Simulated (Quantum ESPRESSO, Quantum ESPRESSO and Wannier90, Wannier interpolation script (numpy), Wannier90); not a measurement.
## Strain and the Hall conductivities of Pt

Aim: follow the Hall conductivities of Pt as the cell is strained.

Calculated with Quantum ESPRESSO and Wannier90; PBE, plane waves, spinors with spin–orbit coupling; Wannier interpolation.

Most raw output is cut from this account.

## Step 1: The structure

It takes space group Fm-3m (No. 225, cubic). Conventional cell: a = 3.922 Å, b = 3.922 Å, c = 3.922 Å, α = 90.00°, β = 90.00°, γ = 90.00°. Nearest to Pt lie 12 Pt at 2.77 Å.

The cell is taken from the Crystallography Open Database. 

## Step 2: Self-consistent run, Quantum ESPRESSO

Without spin–orbit coupling the spin Hall conductivity of a non-magnetic crystal vanishes, so the run uses two-component states. It also sets the energy scale for the windows of the Wannier step.

Contents of scf.in:

```
&control
  calculation = 'scf', prefix = 'w', outdir = './tmp', pseudo_dir = './pseudo'
/
&system
  ibrav = 0, nat = 1, ntyp = 1
  ecutwfc = 71
  occupations = 'smearing', smearing = 'fd', degauss = 0.003675
  nbnd = 29
  noncolin = .true., lspinorb = .true.
/
&electrons
  conv_thr = 1e-09, mixing_beta = 0.4, mixing_mode = 'plain', electron_maxstep = 100
/
CELL_PARAMETERS angstrom
 0.00000000 1.96090000 1.96090000
 1.96090000 0.00000000 1.96090000
 1.96090000 1.96090000 0.00000000
ATOMIC_SPECIES
 Pt 1.0 Pt.upf
ATOMIC_POSITIONS crystal
 Pt 0.00000000 0.00000000 0.00000000
K_POINTS automatic
 9 9 9 0 0 0
```

Command:

```
OMP_NUM_THREADS=1 mpirun -n 4 pw.x -nk 4 -in scf.in > scf.out
```

The job ended after 10 s (4 MPI ranks of Arm Neoverse V1, shared host; 40 s of CPU time).

Read from the output:

- Fermi energy: 23.65 eV

The run, held to time reversal, converged; its Fermi energy lies at 23.65 eV on this program's zero.

## Step 3: States on the Wannier mesh

This interface needs every point of a uniform mesh, without symmetry, and many empty states for the outer window.

Contents of nscf.in:

```
&control
  calculation = 'nscf', prefix = 'w', outdir = './tmp', pseudo_dir = './pseudo', verbosity = 'low'
/
&system
  ibrav = 0, nat = 1, ntyp = 1
  ecutwfc = 71
  occupations = 'smearing', smearing = 'fd', degauss = 0.003675
  nbnd = 46
  noncolin = .true., lspinorb = .true.
  nosym = .true., noinv = .true.
/
&electrons
  conv_thr = 1e-09, mixing_beta = 0.4, mixing_mode = 'plain', electron_maxstep = 100, diago_full_acc = .true.
/
CELL_PARAMETERS angstrom
 0.00000000 1.96090000 1.96090000
 1.96090000 0.00000000 1.96090000
 1.96090000 1.96090000 0.00000000
ATOMIC_SPECIES
 Pt 1.0 Pt.upf
ATOMIC_POSITIONS crystal
 Pt 0.00000000 0.00000000 0.00000000
K_POINTS crystal
216
 0.0000000000 0.0000000000 0.0000000000 0.00462963
 0.0000000000 0.0000000000 0.1666666667 0.00462963
 0.0000000000 0.0000000000 0.3333333333 0.00462963
 ... (the rest of the uniform mesh)
```

Command:

```
OMP_NUM_THREADS=1 mpirun -n 4 pw.x -nk 4 -in nscf.in > nscf.out
```

The job ended after 72 s (4 MPI ranks).

## Step 4: Overlaps, projections and spin matrices

Overlaps between neighbouring points give spreads and the position operator; the spin matrices serve the spin current.

Contents of pw2wan.in:

```
&inputpp
  outdir = './tmp', prefix = 'w', seedname = 'w'
  write_mmn = .true., write_amn = .true., write_spn = .true., spn_formatted = .true.
/
```

Command:

```
OMP_NUM_THREADS=1 mpirun -n 4 pw2wannier90.x -in pw2wan.in > pw2wannier90.out
```

Run time: 21 s. Hardware: 4 MPI ranks.

## Step 5: Wannier90

The subspace is chosen for smoothness across the zone with the frozen states kept; with no localisation steps the functions are the projections of the trial orbitals on that subspace.

Contents of w.win:

```
num_wann = 18
num_bands = 38
exclude_bands = 1-8
dis_win_max = 64.78
dis_froz_max = 26.65
dis_num_iter = 40
dis_conv_tol = 1e-7
dis_mix_ratio = 0.8
num_iter = 0
conv_tol = 1e-6
conv_window = 4
num_print_cycles = 50
guiding_centres = true
spinors = true
spn_formatted = true
write_u_matrices = true
begin projections
f=0.000000,0.000000,0.000000:s;p;d
end projections
begin unit_cell_cart
ang
 0.00000000 1.96090000 1.96090000
 1.96090000 0.00000000 1.96090000
 1.96090000 1.96090000 0.00000000
end unit_cell_cart
begin atoms_frac
Pt 0.00000000 0.00000000 0.00000000
end atoms_frac
mp_grid = 6 6 6
begin kpoints
 0.0000000000 0.0000000000 0.0000000000
 0.0000000000 0.0000000000 0.1666666667
 0.0000000000 0.0000000000 0.3333333333
 ... (the rest of the uniform mesh)
end kpoints
```

Command:

```
OMP_NUM_THREADS=1 mpirun -n 4 wannier90.x w > wannier90.out
```

Wannier90's subspace iteration was stopped at its cap, which is common practice; the check of the interpolation is the first test of the model.

This step gave:

```
gauge-invariant spread : 14.10 Å²
diagonal spread        : 0.001519 Å²
off-diagonal spread    : 10.17 Å²
total spread           : 24.27 Å²
```

Interpolated by postw90 (geninterp) along a path through the zone, the model misses the run's bands near the Fermi energy by 5.5 meV r.m.s. (24 meV at most).

## Step 6: Interpolation on dense meshes

Now the model is summed over the zone. Several meshes show the convergence; the finer ones use the symmetry of the state to skip equivalent points.

A script takes Wannier90's subspace and gauge as they are, with no iterations of its own, and reads the exact spin matrices. Pairs of states closer than 0.02 eV are damped in the spin and orbital sums (the key broadening serves the optics alone). Meshes are rounded to multiples of the Wannier mesh, and the results are averaged over the point group, which imposes its zeros and equalities. The key l_leaves_out drops the listed p shells from the orbital operator. 

Contents of berry.in:

```
seed = w
model = wannier90
reduce_mesh = true
fermi_energy = 23.64831
temperature = 100
threads = 4
electrons = 10
meshes = 42 42 42  90 90 90  138 138 138
outer_window = 13.17 64.78
frozen_window = 13.17 26.65
l_leaves_out = 2  # p shells of the metals
broadening = 0.05
```

Command:

```
python berry.py berry.in
```

Wall time 31 s (4 threads); peak memory 0.26 GiB.

Counting electrons on the dense mesh moves the Fermi energy by +20 meV from the typed one; the mesh and smearing of the self-consistent run and the miss of the model all enter. All sums of the script use the moved value.

The model follows the run's bands within 1.5 eV of the Fermi energy to 5.5 meV r.m.s. and 24 meV at worst, inside the 50 and 400 meV that were set as limits.

On the meshes from coarse to fine the spin Hall component z:xy at 100 K reads 2184, 2181 and 2183 (hbar/e) S/cm. The last step changes it by under 1 %, so at the Fermi energy the sum has settled for this model.

T = 100 K, mesh [138, 138, 138]. Table of spin Hall conductivity, z:xy = x:yz = y:zx by shift of the Fermi energy, zero at the neutral filling:

shift of the Fermi energy (eV), spin Hall conductivity, z:xy = x:yz = y:zx ((hbar/e) S/cm) and a bar from the least value:
```
    -1.50       -451 
    -1.35       -166 ###
    -1.20          2 #####
    -1.05        182 #######
    -0.95        309 #########
    -0.80        458 ##########
    -0.65        655 ############
    -0.50        860 ###############
    -0.35       1095 #################
    -0.20       1583 #######################
    -0.05       2098 #############################
     0.00       2183 ##############################
     0.05       2203 ##############################
     0.20       2088 #############################
     0.35       1872 ##########################
     0.50       1617 #######################
     0.65       1371 #####################
     0.80       1156 ##################
     0.95        938 ################
     1.05        833 ###############
     1.20        733 #############
     1.35        653 ############
     1.50        589 ############
```

## Step 7: SCF on spinors, Quantum ESPRESSO

The cell is changed (volume strain -0.030, counted from the unstrained cell), and the chain is run anew.

The cell differs from the one that the last finished run ended in (a 2.773 → 2.745 Å, b 2.773 → 2.745 Å, c 2.773 → 2.745 Å).

Edit scf.in of step 2 so:

```diff
@@ -14,5 +14,5 @@
 CELL_PARAMETERS angstrom
- 0.00000000 1.96090000 1.96090000
- 1.96090000 0.00000000 1.96090000
- 1.96090000 1.96090000 0.00000000
+ 0.00000000 1.94109157 1.94109157
+ 1.94109157 0.00000000 1.94109157
+ 1.94109157 1.94109157 0.00000000
 ATOMIC_SPECIES
```

Command:

```
OMP_NUM_THREADS=1 mpirun -n 4 pw.x -nk 4 -in scf.in > scf.out
```

Run time: 9.9 s. Hardware: 4 MPI ranks.

Read from the output:

```yaml
fermi_energy: 24.62 eV
```

The run, held to time reversal, converged; its Fermi energy lies at 24.62 eV on this program's zero.

## Step 8: Wannier90

Wannier90 is run for this member, with no localisation steps.

Edit w.win of step 5 so:

```diff
@@ -3,4 +3,4 @@
 exclude_bands = 1-8
-dis_win_max = 64.78
-dis_froz_max = 26.65
+dis_win_max = 66.53
+dis_froz_max = 27.62
 dis_num_iter = 40
@@ -21,5 +21,5 @@
 ang
- 0.00000000 1.96090000 1.96090000
- 1.96090000 0.00000000 1.96090000
- 1.96090000 1.96090000 0.00000000
+ 0.00000000 1.94109157 1.94109157
+ 1.94109157 0.00000000 1.94109157
+ 1.94109157 1.94109157 0.00000000
 end unit_cell_cart
```

Command:

```
OMP_NUM_THREADS=1 mpirun -n 4 wannier90.x w > wannier90.out
```

Wannier90's subspace iteration was stopped at its cap, which is common practice; the check of the interpolation is the first test of the model.

This step gave:

- gauge-invariant spread: 14.01 Å²
- diagonal spread: 0.001631 Å²
- off-diagonal spread: 10.11 Å²
- total spread: 24.12 Å²

Interpolated by postw90 (geninterp) along a path through the zone, the model misses the run's bands near the Fermi energy by 6.2 meV r.m.s. (25 meV at most).

## Step 9: Interpolation on dense meshes

The same sums are made on Wannier90's model.

Contents of berry.in:

```
seed = w
model = wannier90
reduce_mesh = true
fermi_energy = 24.61655
temperature = 100
threads = 4
electrons = 10
meshes = 42 42 42  96 96 96  138 138 138
outer_window = 13.8 66.53
frozen_window = 13.8 27.62
l_leaves_out = 2  # p shells of the metals
broadening = 0.05
```

Command:

```
python berry.py berry.in
```

Elapsed: 33 s, on 4 threads; peak memory 0.26 GiB.

Counting electrons on the dense mesh moves the Fermi energy by +20 meV from the typed one; the mesh and smearing of the self-consistent run and the miss of the model all enter. All sums of the script use the moved value.

The model follows the run's bands within 1.5 eV of the Fermi energy to 6.2 meV r.m.s. and 25 meV at worst, inside the 50 and 400 meV that were set as limits.

On the meshes from coarse to fine the spin Hall component z:xy at 100 K reads 2175, 2178 and 2174 (hbar/e) S/cm. The last step changes it by under 1 %, so at the Fermi energy the sum has settled for this model.

## Step 10: Self-consistent run, Quantum ESPRESSO

The cell is changed (axial strain +0.040, counted from the unstrained cell), and the chain is run anew.

The cell differs from the one that the last finished run ended in (a 2.745 → 2.803 Å, b 2.745 → 2.803 Å, c 2.745 → 2.719 Å, α 60.0 → 61.0°, β 60.0 → 61.0°, γ 60.0 → 58.0°).

Edit scf.in of step 7 so:

```diff
@@ -14,5 +14,5 @@
 CELL_PARAMETERS angstrom
- 0.00000000 1.94109157 1.94109157
- 1.94109157 0.00000000 1.94109157
- 1.94109157 1.94109157 0.00000000
+ 0.00000000 1.92282065 2.03933600
+ 1.92282065 0.00000000 2.03933600
+ 1.92282065 1.92282065 0.00000000
 ATOMIC_SPECIES
```

Command:

```
OMP_NUM_THREADS=1 mpirun -n 4 pw.x -nk 4 -in scf.in > scf.out
```

The job ended after 20 s (4 MPI ranks; 78 s of CPU time).

Numbers from this step:

```
Fermi energy : 23.65 eV
```

The run, held to time reversal, converged; its Fermi energy lies at 23.65 eV on this program's zero.

## Step 11: Wannier90

Edit w.win of step 8 so:

```diff
@@ -3,4 +3,4 @@
 exclude_bands = 1-8
-dis_win_max = 66.53
-dis_froz_max = 27.62
+dis_win_max = 65.63
+dis_froz_max = 26.65
 dis_num_iter = 40
@@ -21,5 +21,5 @@
 ang
- 0.00000000 1.94109157 1.94109157
- 1.94109157 0.00000000 1.94109157
- 1.94109157 1.94109157 0.00000000
+ 0.00000000 1.92282065 2.03933600
+ 1.92282065 0.00000000 2.03933600
+ 1.92282065 1.92282065 0.00000000
 end unit_cell_cart
```

Command:

```
OMP_NUM_THREADS=1 mpirun -n 4 wannier90.x w > wannier90.out
```

Wannier90's subspace iteration was stopped at its cap, which is common practice; the check of the interpolation is the first test of the model.

This step gave:

```
gauge-invariant spread : 14.00 Å²
diagonal spread        : 0.001865 Å²
off-diagonal spread    : 10.03 Å²
total spread           : 24.03 Å²
```

Interpolated by postw90 (geninterp) along a path through the zone, the model misses the run's bands near the Fermi energy by 9.3 meV r.m.s. (61 meV at most).

## Step 12: Berry-phase sums

Contents of berry.in:

```
seed = w
model = wannier90
reduce_mesh = true
fermi_energy = 23.64671
temperature = 100
threads = 4
electrons = 10
meshes = 36 36 36  72 72 72  114 114 114
outer_window = 13.17 65.63
frozen_window = 13.17 26.65
l_leaves_out = 2  # p shells of the metals
broadening = 0.05
```

Command:

```
python berry.py berry.in
```

Run time: 34 s. Hardware: 4 threads; peak memory 0.29 GiB.

The model follows the run's bands within 1.5 eV of the Fermi energy to 9.3 meV r.m.s. and 61 meV at worst, inside the 50 and 400 meV that were set as limits.

On the meshes from coarse to fine the spin Hall component z:xy at 100 K reads 1832, 1832 and 1834 (hbar/e) S/cm. The last step changes it by under 1 %, so at the Fermi energy the sum has settled for this model.

## Step 13: Side by side

```csv
run,spin Hall conductivity ((hbar/e) S/cm),"miss along the path near the Fermi energy, r.m.s. (eV)"
unstrained,2183,0.0055
volume strain -0.030,2174,0.0062
axial strain +0.040,1834,0.0093
```

The runs together, line z:xy. Spin Hall conductivity, z:xy against shift of the Fermi energy, zero at the neutral filling; values in (hbar/e) S/cm:

```csv
shift of the Fermi energy (eV),unstrained,volume strain -0.030,axial strain +0.040
-1.50,-451,-282,-818
-1.40,-227,-171,-669
-1.30,-109,-71.2,-467
-1.20,2,31.6,-305
-1.10,120,144,-156
-1.00,249,266,-11.4
-0.90,354,365,151
-0.80,458,468,284
-0.65,655,671,501
-0.55,794,807,630
-0.45,934,944,771
-0.35,1095,1100,945
-0.25,1388,1377,1159
-0.15,1776,1755,1474
-0.05,2098,2084,1762
0.00,2183,2174,1834
0.05,2203,2202,1880
0.15,2144,2154,1884
0.25,2024,2044,1804
0.35,1872,1900,1704
0.45,1699,1734,1587
0.55,1530,1571,1473
0.65,1371,1417,1379
0.80,1156,1204,1254
0.90,971,1086,1151
1.00,881,924,1057
1.10,798,830,938
1.20,733,764,837
1.30,677,709,756
1.40,629,660,689
1.50,589,616,631
```

The three components z:xy, x:yz and y:zx, in (ħ/e) S/cm:

```csv
run,z:xy,x:yz,y:zx
unstrained,2183,2183,2183
volume strain -0.030,2174,2174,2174
axial strain +0.040,1834,2220,2185
```

## Step 14: Summary of results

```yaml
spin_hall_conductivity_z_xy_unstrained: 2183 (hbar/e) S/cm
spin_hall_conductivity_z_xy_volume_strain_minus_0p030: 2174 (hbar/e) S/cm
spin_hall_conductivity_z_xy_axial_strain_plus_0p040: 1834 (hbar/e) S/cm
```

In words: The component that moves most, z:xy, spans 1834 to 2183 (ħ/e) S/cm over the 3 runs whose values stand. Axial strain changes the main axis by the stated share at fixed volume. Only the intrinsic part is computed; wherever there are carriers, scattering adds side-jump and skew parts of either sign.

[Logs and program files are shortened in this print: banners, set-up blocks, solver, clock and traceback lines can be left out without a mark of their own.]

[Logs are printed without paths, hosts, clocks, repeated set-up lines and the standing remarks that a program may print on its own settings, such as how far it seeks lower states.]

[Hosts, paths, dates, database ids (printed as entryN), source tags and the programs' standing remarks are cut or masked in the printed files.]

[Where a cell is said to come from a database of computed structures, the database is the Materials Project.]

[Lattice constants of own cells that a recipe calls measured were typed without a cited source.]

[This study's Quantum ESPRESSO runs used version 7.5.]
